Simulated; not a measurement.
# Absorption of a 20 nm La₂O₃ film at 5.2 eV: ray optics against interference

Anyone who sizes a film as an ultraviolet absorber, or reads an absorption coefficient from its transmission, must decide whether light may be treated as rays. The question is put here to trigonal La₂O₃ on a transparent substrate. The first attempt at the optical constants below contains an error, which a check exposes and which is then corrected.

## Starting point and data

The film is taken with its threefold axis along the surface normal. At normal incidence the field then lies in the xy plane, where the trigonal symmetry leaves a single dielectric function ε = ε₁ + iε₂. A plane wave in the medium has the complex index

N = n + iκ = √ε

Its amplitude falls as e^(−2πκz/λ), so its intensity falls as e^(−αz) with α = 4πκ/λ.

| quantity | symbol | value | unit | origin |
| --- | --- | --- | --- | --- |
| origin of the cell | cell | relaxed in a database (semilocal DFT) | – | structure |
| k-point mesh of the sum over transitions (the ground-state density came from a 7×7×4 mesh) | k | 9×9×5 | – | setting of the run |
| Gaussian broadening of the spectrum | σ | 0.1 | eV | setting of the run |
| least direct gap | E_g^dir | 3.967 | eV | computed [1] |
| photon energy | E | 5.2 | eV | chosen condition |
| ε₁ at that energy | ε_1 | 7.184 | – | computed [1] |
| ε₂ at that energy | ε_2 | 3.462 | – | computed [1] |
| film thickness | d | 20 | nm | chosen condition |
| refractive index of the substrate | n_s | 1.45 | – | chosen condition |

[1] Computed: unnamed code, DFT, PBE, plane-wave PAW, default files, scalar-relativistic, independent-particle optical response without local fields.

Constants: hc = 1239.8 eV nm.

The starting structure came from the Materials Project. The dielectric function is computed, and the photon energy is chosen to lie above the computed direct edge.

## The optical constants, first attempt

The wavelength is

λ = hc/E = 1239.8 eV nm / 5.2 eV = 238.4 nm

The modulus of ε is

|ε| = √(7.184² + 3.462²) = 7.975

Since |ε| = n² + κ² and ε₁ = n² − κ², half their sum is n²:

n = √((7.975 + 7.184)/2) = 2.753

The imaginary part of ε carries the absorption, so its root is taken as the imaginary part of the index:

κ = √3.462 = 1.861

The pair can be checked by returning to ε₁ = n² − κ². Here n² is about 7.6 and κ² about 3.5, which leaves about 4.1, but ε₁ is 7.184. The two constants do not belong to the same ε.

## The fault and its repair

The root of a complex number cannot be taken part by part. Squaring the index gives

(n + iκ)² = n² − κ² + 2inκ

so ε₂ is 2nκ, not κ². The value of n came from correct relations and stands. The extinction coefficient becomes

κ = ε₂/(2n) = 3.462/(2 × 2.753) = 0.6288

Now κ² is about 0.4, and n² − κ² returns 7.2, as it should. The false value would have made α about three times too large.

## Absorption by rays

With 1 nm⁻¹ = 10⁷ cm⁻¹,

α = 4π × 0.6288/238.4 × 10⁷ = 3.31×10⁵ cm⁻¹

The absorption depth 1/α is about 30 nm. One pass through 20 nm transmits

τ = exp(−3.31×10⁵ × 20×10⁻⁷) = 0.516

Fresnel's law, R = |(N₁ − N₂)/(N₁ + N₂)|², gives for the front and back faces

R₁ = ((2.753 − 1)² + 0.6288²)/((2.753 + 1)² + 0.6288²) = 3.468/14.48 = 0.240

R₂ = ((2.753 − 1.45)² + 0.6288²)/((2.753 + 1.45)² + 0.6288²) = 2.093/18.06 = 0.116

A single pass absorbs

A₁ = (1 − R₁)(1 − τ) = (1 − 0.240)(1 − 0.516) = 0.368

The back face returns a share R₂τ, which is absorbed in turn. Each complete round trip multiplies the intensity by R₁R₂τ². Summing the geometric series gives

A = (1 − R₁)(1 − τ)(1 + R₂τ)/(1 − R₁R₂τ²) = 0.3899/0.9926 = 0.393

## Adding amplitudes

The optical thickness in half wavelengths is

2nd/λ = 2 × 2.753 × 20/238.4 = 0.462

This is close to one quarter wavelength. The film has a higher index than both its neighbours, so the reflections from its two faces nearly add.

The coherent sum follows the same round trips with amplitudes. Each trip carries the factor p = exp(4πiNd/λ), whose modulus is τ, and the series gives Airy's formula

r = (r₁ + r₂p)/(1 + r₁r₂p)

amplitudes for the coherent sum: r = (r₁ + r₂p)/(1 + r₁r₂p), with R = ∣r∣², T = n_s∣t₁t₂∣²∣p∣/∣1 + r₁r₂p∣², t₁ = 1 + r₁, t₂ = 1 + r₂ (from n, κ, d and λ above):

| quantity | real part | imaginary part |
| --- | --- | --- |
| r₁ = (1 − N)/(1 + N) | −0.482 | −0.0868 |
| r₂ = (N − n_s)/(N + n_s) | 0.325 | 0.101 |
| p = exp(4πiNd/λ) | −0.501 | 0.122 |
| R and T of the film | 0.375 | 0.310 |

The two entries in the last row are R and T, not parts of a complex number. The absorbed share is 1 − R − T. From unrounded values it is 0.314; the rounded entries can shift the last digit.

## The quarter-wave coating

For a coating of index n_c on a thick medium of index N, a quarter wavelength makes p = −1. Airy's formula then reduces to

r = (N − n_c²)/(N + n_c²)

For weak absorption this vanishes at n_c = √n:

n_c = √2.753 = 1.66

d_c = λ/(4n_c) = 238.4/(4 × 1.66) = 35.9 nm

With the actual κ, r = iκ/(2n + iκ) remains, a reflectivity of about 1 %. The coating therefore nearly cancels the reflection of the front face. It does not remove the light returned by the back face, so a coating for this thin film has to be designed for the whole stack.

| step | symbol | value | unit |
| --- | --- | --- | --- |
| wavelength | λ | 238.4 | nm |
| modulus of ε | ∣ε∣ | 7.975 | – |
| refractive index | n | 2.753 | – |
| extinction coefficient | κ | 0.6288 | – |
| absorption coefficient | α | 3.31×10⁵ | 1/cm |
| transmission of one pass | τ | 0.516 | – |
| reflectivity of the front face | R_1 | 0.240 | – |
| reflectivity of the back face | R_2 | 0.116 | – |
| absorbed share, single pass | A_1 | 0.368 | – |
| absorbed share, all passes added as intensities | A | 0.393 | – |
| index of the ideal coating | n_c | 1.66 | – |
| its thickness | d_c | 35.9 | nm |
| optical thickness of the film in half wavelengths | 2nd/λ | 0.462 | – |

## What interference changes

The reference is the exact coherent solution with the same optical constants. It tests the adding of intensities, not the constants.

| quantity | model | reference value | unit | model less reference |
| --- | --- | --- | --- | --- |
| absorbed share, all passes | 0.393 | 0.314 (a) | – | +0.0790 (+25 %) |
| absorbed share, single pass | 0.368 | 0.314 (a) | – | +0.0540 (+17.2 %) |
| front-face reflectivity, against the reflectance of the whole film | 0.240 | 0.375 (a) | – | −0.135 (−36 %) |

(a) Exact coherent solution for the same film (Airy's formula with the complex index).

The full ray sum absorbs too much by 0.079 of the incident light, or 25 %. The cause is mainly the reflection. In the coherent solution a share 1 − R, about 0.63 of the light, enters the film and 0.314 is absorbed, about half of what enters. A single pass absorbs nearly the same fraction, 0.484. The rays go wrong chiefly by letting too much light in.

The single-pass estimate comes closer only because it omits the light absorbed on the way back, which offsets part of this error.

The sign of the miss belongs to this thickness. Near 43 nm, half a wavelength of optical thickness, the two reflections tend to cancel and the ray sum would tend to absorb too little. Averaging over the fringes would need thickness variations of about that size, which a 20 nm film cannot have.

## How far the constants can be trusted

The larger doubt lies in ε. The photon is only 1.233 eV above the computed direct gap, and semilocal functionals commonly place the gap of an ionic oxide too low by one to two eV. The light may therefore lie below the direct edge of the real crystal, where phonon-assisted transitions would absorb only weakly. Excitons, absent from the independent-particle spectrum, would sharpen the edge and move absorption towards it. The finite k-point mesh and the 0.1 eV broadening also affect ε at a single energy.

Even with the edge in the right place, ε₂ matters. At fixed reflectivities, A varies roughly as α to the power αdτ/(1 − τ), about 0.7. An error of 30 % in ε₂ thus shifts the absorbed share by about 20 %, nearly as much as interference does.

## Use in a design or an experiment

For this film and these constants, the share to carry into a design is the coherent 0.314. The ray value is good enough to decide whether 20 nm absorbs a minor part or most of the light, a choice that can bear an error of a quarter. It is not good enough to calibrate a detector to a few per cent. Nor should it be used to extract α: fitting the ray sum to the coherent absorption would give an α roughly a quarter too small.

An experiment should measure R and T on the same spot and fit both with Airy's formula. The absorption edge of the actual film should be measured first, because an error in its position can outweigh every correction for interference. La₂O₃ also takes up water and carbon dioxide from air, so the film should be kept dry or capped before its constants are measured.

The run (SCF and optical response, PBE, La2O3, 5 atoms, k-mesh 7×7×4, cutoff 420 eV, dense mesh 9×9×5) took 26 s on 4 threads of AMD EPYC 9R45 (Zen 5), shared host.
